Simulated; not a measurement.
## ZnSe (F-43m): Se_Zn, q = +1

One charge state (+1) of a antisite in ZnSe (F-43m), run in a cell of 54 host atoms with 1 Zn taken out and 1 Se put in.

Method: plane-wave PAW DFT, r2SCAN; relaxation and single points of a defect supercell at fixed charge in a uniform background.

**1. Set-up**

The cell holds 54 atoms: 26 Zn and 28 Se. Its edges and angles: a = 12.017 Å, b = 12.017 Å, c = 12.017 Å, α = 60.0°, β = 60.0°, γ = 60.0°. It derives from ZnSe (space group F-43m). Nearest the centre at fractional (0.333, 0.667, 0.667): Se35 at 0.00 Å, Se30 at 2.45 Å, Se34 at 2.45 Å, Se36 at 2.45 Å, Se18 at 2.45 Å, Zn53 at 4.01 Å, Zn51 at 4.01 Å, Zn47 at 4.01 Å. The cell carries charge +1.

Structure file:

```xyz
54
Lattice="0.0000 8.4973 8.4973 8.4973 0.0000 8.4973 8.4973 8.4973 0.0000" Properties=species:S:1:pos:R:3 pbc="T T T"
Zn    0.0000    0.0000    0.0000
Se    1.4162    1.4162    1.4162
Zn    2.8324    2.8324    0.0000
Se    4.2487    4.2487    1.4162
Zn    5.6649    5.6649    0.0000
Se    7.0811    7.0811    1.4162
Zn    2.8324    0.0000    2.8324
Se    4.2487    1.4162    4.2487
Zn    5.6649    2.8324    2.8324
Se    7.0811    4.2487    4.2487
Zn    8.4973    5.6649    2.8324
Se    9.9135    7.0811    4.2487
Zn    5.6649    0.0000    5.6649
Se    7.0811    1.4162    7.0811
Zn    8.4973    2.8324    5.6649
Se    9.9135    4.2487    7.0811
Zn   11.3298    5.6649    5.6649
Se   12.7460    7.0811    7.0811
Zn    0.0000    2.8324    2.8324
Se    1.4162    4.2487    4.2487
Zn    2.8324    5.6649    2.8324
Se    4.2487    7.0811    4.2487
Zn    5.6649    8.4973    2.8324
Se    7.0811    9.9135    4.2487
Zn    2.8324    2.8324    5.6649
Se    4.2487    4.2487    7.0811
Zn    5.6649    5.6649    5.6649
Se    7.0811    7.0811    7.0811
Zn    8.4973    8.4973    5.6649
Se    9.9135    9.9135    7.0811
Zn    5.6649    2.8324    8.4973
Se    7.0811    4.2487    9.9135
Zn    8.4973    5.6649    8.4973
Se    9.9135    7.0811    9.9135
Se   11.3298    8.4973    8.4973
Se   12.7460    9.9135    9.9135
Zn    0.0000    5.6649    5.6649
Se    1.4162    7.0811    7.0811
Zn    2.8324    8.4973    5.6649
Se    4.2487    9.9135    7.0811
Zn    5.6649   11.3298    5.6649
Se    7.0811   12.7460    7.0811
Zn    2.8324    5.6649    8.4973
Se    4.2487    7.0811    9.9135
Zn    5.6649    8.4973    8.4973
Se    7.0811    9.9135    9.9135
Zn    8.4973   11.3298    8.4973
Se    9.9135   12.7460    9.9135
Zn    5.6649    5.6649   11.3298
Se    7.0811    7.0811   12.7460
Zn    8.4973    8.4973   11.3298
Se    9.9135    9.9135   12.7460
Zn   11.3298   11.3298   11.3298
Se   12.7460   12.7460   12.7460
```

Known beforehand: the electronic dielectric constant, 7.48, and the static one, 10.54, computed on the host (DFPT, PBEsol, on the r2SCAN cell), and a cell off the functional's own equilibrium shifts the ionic part.

The cell's shortest repeat is 12.0 Å.

The run is spin-polarised, with the moment locked to 1 μB.

**2. Relaxation, r2SCAN**

Each atom starts 0.05 Å or so off its site in a random direction: a symmetric start keeps its symmetry, and would miss off-centre moves and Jahn–Teller distortions. Forces are taken at one point at (¼, ¼, ¼). The cell holds 1 electron fewer than the neutral one, with a uniform background that keeps it neutral on the whole. The electron count is odd, so at least one spin is unpaired; this run locks the moment at 1 μB.

File qp1_M1.relax/input.yaml:

```yaml
crystal:
  lattice:
    - [0.0, 2.8324425, 2.8324425]
    - [2.8324425, 0.0, 2.8324425]
    - [2.8324425, 2.8324425, 0.0]
  atoms:
    - { symbol: Zn, position: [0.0, 0.0, 0.0] }
    - { symbol: Se, position: [0.25, 0.25, 0.25] }
  supercell: [3, 3, 3]
  defects: [{ substitution: { at: 34, symbol: Se } }]
total_charge: 1
basis:
  ecutwfc: 500
  xc_grid: 2
hamiltonian:
  xc: r2scan
  pseudopotentials: { kind: paw, paw: { folder: soft_1 } }
kpoints:
  mp_grid: { grid: [1, 1, 1], shift: [0.25, 0.25, 0.25] }
magnetization:
  spin_polarized: true
  initial_magnetization: 1
  spin_locking: { lock_magnetization: hard }
scf:
  occupations: { method: fixed }
  max_iter: 80
output:
  forces: true
  charged_corrections: { epsilon: 7.48, static_epsilon: 10.54 }
relax:
  f_tol: 0.02
  max_steps: 80
  random_displacement: { amplitude: 0.05, seed: 5047 }
checkpoint:
  write: "../qp1_M1.relax.run"
  compress: false
  write_wavefunctions: true
  write_every: 100000
```

Launch:

```console
> dft run input.yaml --threads 32 --pin off --max-ram 56524MiB --backend cuda --events-out ev --progress --plain --runs-dir out --max-vram 78GiB
```

What it wrote:

```text
Warning: This run holds its total moment fixed (magnetization.spin_locking.lock_magnetization: hard) and mixes its density by anderson or broyden (scf.mixing.algorithm, typed or taken by auto). Slabs  [...]
Engine: dft, aarch64-unknown-linux-gnu
[...]
Pseudopotential: Zn, paw, valence charge 12, recommended cutoff 500 eV (meta_gga), soft_1/Zn.paw
Pseudopotential: Se, paw, valence charge 16, recommended cutoff 500 eV (meta_gga), soft_1/Se.paw
Functional definition: r2SCAN
[...]
Crystal: 54 atoms, lattice volume = 1227.092 Å³
Basis set: ecut = 500 eV, 30923 PW (Γ), exchange–correlation on 180×180×180 points (8 copies of the dense FFT grid, shifted against one another)
Bands: 456, of which v1, the nominal top of the filled ones, is band 380 counted from 1 (379 counted from 0)
[...]
SCF iter   2: F=—  HF=-239903.479194 eV  |F-HF|=—  |Δ(HF+E_count)|=    1.36e1  Δρ=2.00e-2 (↑2.00e-2 ↓2.00e-2)  dr2=2.32e1  dr2_τ=2.00e-2  dr2_m=1.78e-3  M=1.000 μB ∫|m|=1.058 μB  β_m=1.20  ethr=3.10e- [...]
[...]
SCF iter  16: F=-239899.953048 eV  HF=-239899.953049 eV  |F-HF|=9.65e-7  |Δ(HF+E_count)|=   9.37e-7  Δρ=5.78e-6 (↑5.78e-6 ↓5.58e-6)  dr2=6.35e-7  dr2_τ=2.86e-9  dr2_m=4.22e-8  M=1.000 μB ∫|m|=1.214 μB [...]
SCF 1 converged in 16 iterations: F = -239899.953048 eV  dr2 = 6.35e-7
[...]
relax step   1: F+E_penalty+E_count = -239899.95304760 eV  Δ(F+E_penalty+E_count) = +0.000e0 eV  max|allowed force component| = 1.979e0 eV/Å  Δτ_max = 0.0000 Å  (16 SCF iters, dr2 threshold 1.00e-5 eV [...]
[...]
relax step   8: F+E_penalty+E_count = -239901.86311925 eV  Δ(F+E_penalty+E_count) = -9.218e-4 eV  max|allowed force component| = 1.206e-2 eV/Å  Δτ_max = 0.0219 Å  (10 SCF iters, accepted)
[...]
SCF converged after 2 iterations
[...]
--- Relaxed structure (8 steps of the walk, 7 accepted, 0 SCFs on fresh bases) ---
[...]
```

It took 15 s on 1 × NVIDIA GB200 with 32 threads of Arm Neoverse V2, shared host; peak memory 3.1 GiB; 47 s of CPU time.

Relaxation path:

| step | energy less that of the first step (eV) | largest force component (eV/Å) |
| --- | --- | --- |
| 1 | 0.0000 | 1.9787 |
| 2 | -1.4216 | 0.7381 |
| 3 | -1.7927 | 0.4288 |
| 4 | -1.8746 | 0.1314 |
| 5 | -1.8985 | 0.0718 |
| 6 | -1.8963 | 0.2198 |
| 7 | -1.9091 | 0.0245 |
| 8 | -1.9101 | 0.0121 |

Relaxation step 6 was tried and not accepted.

The atoms that moved most (Å, from the sites as typed, ahead of the random displacement):

| atom | dx | dy | dz | length |
| --- | --- | --- | --- | --- |
| Se35 | -0.347 | -0.348 | -0.345 | 0.601 |
| Se34 | -0.129 | -0.126 | 0.166 | 0.245 |
| Se18 | 0.162 | -0.123 | -0.128 | 0.240 |
| Se30 | -0.122 | 0.160 | -0.127 | 0.237 |
| Zn25 | 0.074 | 0.085 | -0.042 | 0.120 |
| Zn51 | -0.042 | 0.072 | 0.086 | 0.120 |
| Zn13 | 0.085 | 0.072 | -0.041 | 0.119 |
| Zn21 | 0.068 | -0.040 | 0.085 | 0.116 |

The largest force component ends at 0.0121 eV/Å, within the tolerance of 0.02 eV/Å. The energy fell by 1.91 eV, counted from the randomly displaced start.

Neighbours of Se35 at the end:

| atom | distance (Å) |
| --- | --- |
| Se30 | 2.560 |
| Se18 | 2.562 |
| Se34 | 2.565 |
| Se36 | 3.033 |
| Zn33 | 3.614 |
| Zn17 | 3.615 |
| Zn29 | 3.616 |
| Zn5 | 4.145 |
| Zn47 | 4.146 |
| Zn21 | 4.146 |
| Zn51 | 4.149 |
| Zn13 | 4.151 |
| Zn25 | 4.152 |
| Se16 | 4.155 |
| Se28 | 4.157 |
| Se12 | 4.161 |

**3. Single point**

Defect states can disperse in a cell of this size, so the energy is taken again at a 2×2×2 shifted mesh, on the relaxed structure. This run also reports how far each state near the gap is spread, and the spin density at the nuclei.

The sampling is now a 2×2×2 shifted mesh.

File qp1_M1.point/input.yaml:

```yaml
crystal:
  checkpoint: "../qp1_M1.relax.run"
  host: checkpoint
total_charge: 1
basis:
  ecutwfc: 500
  xc_grid: 2
hamiltonian:
  xc: r2scan
  pseudopotentials: { kind: paw, paw: { folder: soft_1 } }
kpoints:
  mp_grid: { grid: [2, 2, 2], shift: [0.5, 0.5, 0.5] }
magnetization:
  spin_polarized: true
  initial_magnetization: 1
  spin_locking: { lock_magnetization: hard }
scf:
  occupations: { method: fermi_dirac, width: 0.01 }
  max_iter: 80
output:
  forces: true
  eigenvalues: true
  charged_corrections:
    epsilon: 7.48
    static_epsilon: 10.54
    defect_position: [0.333333, 0.666667, 0.666667]
  eigenstates: { localisation: true }
  populations: true
  efg: {}
checkpoint:
  read: "../qp1_M1.relax.run"
  write: "../qp1_M1.point.run"
  compress: false
  write_wavefunctions: false
  write_every: 100000
```

What it wrote:

```text
[...]
crystal.checkpoint: the structure is that of <dir>, a `relax` run, at its step 8: its result, under r2scan at a charge of 1 e; 54 atoms read, 0 with a starting moment; crystal.structure_sha256 for thi [...]
[...]
Crystal: 54 atoms, lattice volume = 1227.092 Å³
Basis set: ecut = 500 eV, 30923 PW (Γ), exchange–correlation on 180×180×180 points (8 copies of the dense FFT grid, shifted against one another)
Bands: 456, of which v1, the nominal top of the filled ones, is band 380 counted from 1 (379 counted from 0)
[...]
k-points: 4 of 8 (time reversal used)
[...]
SCF iter   1: F=—  HF=-239904.647514 eV  |F-HF|=—  |Δ(HF+E_count)|=         —  Δρ=1.08e-3 (↑1.05e-3 ↓1.08e-3)  dr2=7.17e-2  dr2_τ=3.36e-4  dr2_m=2.31e-4  M=1.000 μB ∫|m|=1.146 μB  β_m=1.20  ethr=8.92e [...]
[...]
SCF 1 converged in 13 iterations: F = -239904.637489 eV  dr2 = 7.89e-9
[...]
SCF converged after 13 iterations
[...]
--- Löwdin populations: 54 sites ---
[...]
spilling = 0.006333 (of n_electrons = 759.000000)
[...]
```

Run time: 13 s. Hardware: 1 × NVIDIA GB200 with 32 threads; peak memory 3.7 GiB; 3.1 min of CPU time.

Under r2SCAN at a 2×2×2 shifted mesh the largest force component on this structure is 0.09 eV/Å.

States next to the filling edge at the first k-point, on the run's own zero (eigenstates.tsv). The participation number counts the atoms that a state is spread over, of 54; bands count from 0.

| spin | band | energy (eV) | occupation | participation | largest share on | share |
| --- | --- | --- | --- | --- | --- | --- |
| down | 373 | 5.625 | 1.00 | 35.1 | Se22 | 0.04 |
| down | 374 | 5.758 | 1.00 | 18.3 | Se34 | 0.11 |
| down | 375 | 5.803 | 1.00 | 40.0 | Se36 | 0.04 |
| down | 376 | 5.803 | 1.00 | 40.0 | Se36 | 0.04 |
| down | 377 | 6.222 | 1.00 | 36.7 | Se38 | 0.04 |
| down | 378 | 6.223 | 1.00 | 36.6 | Se38 | 0.04 |
| down | 379 | 7.004 | 0.00 | 4.1 | Se36 | 0.36 |
| down | 380 | 8.119 | 0.00 | 4.8 | Se35 | 0.37 |
| down | 381 | 8.126 | 0.00 | 4.8 | Se35 | 0.36 |
| down | 382 | 8.817 | 0.00 | 51.1 | Zn3 | 0.03 |
| down | 383 | 9.504 | 0.00 | 44.9 | Zn17 | 0.03 |
| up | 374 | 5.686 | 1.00 | 24.6 | Se34 | 0.10 |
| up | 375 | 5.792 | 1.00 | 40.4 | Se16 | 0.04 |
| up | 376 | 5.792 | 1.00 | 40.4 | Se12 | 0.04 |
| up | 377 | 6.205 | 1.00 | 5.4 | Se36 | 0.31 |
| up | 378 | 6.212 | 1.00 | 36.8 | Se38 | 0.04 |
| up | 379 | 6.212 | 1.00 | 36.7 | Se38 | 0.04 |
| up | 380 | 8.021 | 0.00 | 4.8 | Se35 | 0.36 |
| up | 381 | 8.027 | 0.00 | 4.8 | Se35 | 0.36 |
| up | 382 | 8.806 | 0.00 | 51.1 | Zn3 | 0.03 |
| up | 383 | 9.492 | 0.00 | 44.5 | Zn17 | 0.03 |
| up | 384 | 9.674 | 0.00 | 38.1 | Zn37 | 0.07 |

Under r2SCAN at the first k-point of a 2×2×2 shifted mesh, the highest filled state is spin down, spread over 37 of 54 atoms, and the lowest empty one, 0.78 eV above it, is spin down, spread over 4 of 54 atoms.

The largest moments in the atoms' spheres: Se35 0.27, Se36 0.25, Se54 0.02, Se32 0.02, Se24 0.02, Se30 0.01 μB.

Isotropic hyperfine couplings from the contact spin densities (Fermi contact term with core polarisation, no dipolar part), the largest:

| atom | isotope | distance from the centre (Å) | contact spin density (e/Å³) | A (MHz) |
| --- | --- | --- | --- | --- |
| Se36 | 77Se | 2.43 | 3.40 | 431.6 |
| Se35 | 77Se | 0.60 | 0.525 | 66.6 |
| Se32 | 77Se | 6.12 | 0.210 | 26.7 |
| Se24 | 77Se | 6.12 | 0.209 | 26.6 |
| Se54 | 77Se | 6.12 | 0.209 | 26.5 |
| Se30 | 77Se | 2.69 | 0.194 | 24.6 |
| Se18 | 77Se | 2.69 | 0.193 | 24.5 |
| Se34 | 77Se | 2.69 | 0.191 | 24.2 |
| Zn53 | 67Zn | 3.98 | -0.181 | -7.5 |
| Zn23 | 67Zn | 3.98 | -0.181 | -7.5 |

From the caveats of place-levels on the r2SCAN run of this state at a 2×2×2 shifted mesh, each cut to its opening words:

- charge +1 (1 μB): flagged: stability check not made

**4. Outcome**

```yaml
charge: +1
total_moment: 1.00 μB, locked in the input
energy_gained_in_the_first_finished_relaxation_of_this_state_as_set_up: 1.91 eV, from the randomly displaced start
largest_displacement_from_the_ideal_sites: 0.60 Å
neighbours_of_se35: Se 2.56, Se 2.56, Se 2.56, Se 3.03, Zn 3.61, Zn 3.62, Zn 3.62 Å
correction_by_place_levels_image_charge_and_alignment_r2scan: 0.22 eV
move_of_se35_off_its_site: 0.60 Å
highest_filled_state_at_the_first_k_point: spin down, spread over 37 of 54 atoms
lowest_empty_state_at_the_first_k_point: 0.78 eV above it, spin down, spread over 4 of 54 atoms
largest_moment_in_an_atom_s_sphere: 0.27 μB on Se35; 1 other comes within a tenth of that
largest_contact_hyperfine_coupling: 432 MHz (77Se, Se36)
```

**Reading.** At charge +1 the cell relaxes by 1.91 eV from its start (a figure that depends in part on that start) in its first finished relaxation; after the last one (r2SCAN) atoms stand up to 0.60 Å from the ideal sites; at the first k-point the highest filled state is spread over 37 of 54 atoms and the lowest empty one lies 0.78 eV above it. place-levels (r2SCAN) holds charge +1 at 1 μB, and puts (+2/+1) at -0.12 eV and (+1/0) at 0.43 eV above the valence top, with a gap of 1.86 eV. The energy fell by 1.910 eV from the randomly displaced start; against the sites as typed, Se35 ends farthest off, by 0.60 Å. Against a neutral run at the same places, place-levels reads the difference in charge as narrow (0.00 Å where it is widest against the cell, wide from 1.70 Å); the carrier so read can be that of either run. What this leaves open: r2SCAN makes the gap too small and tends to spread out bound carriers.

[Logs are printed without paths, hosts, clocks, repeated set-up lines and the standing remarks that a program may print on its own settings, such as how far it seeks lower states.]

[Hosts, paths, dates, database ids (printed as entryN), source tags and the programs' standing remarks are cut or masked in the printed files.]

[A defect's name tells the site on which it was built; relaxed atoms can leave that site.]

[For some hosts the program warned that the k-mesh of the response run may be too coarse for force constants and the static dielectric constant; such warnings are not shown here.]
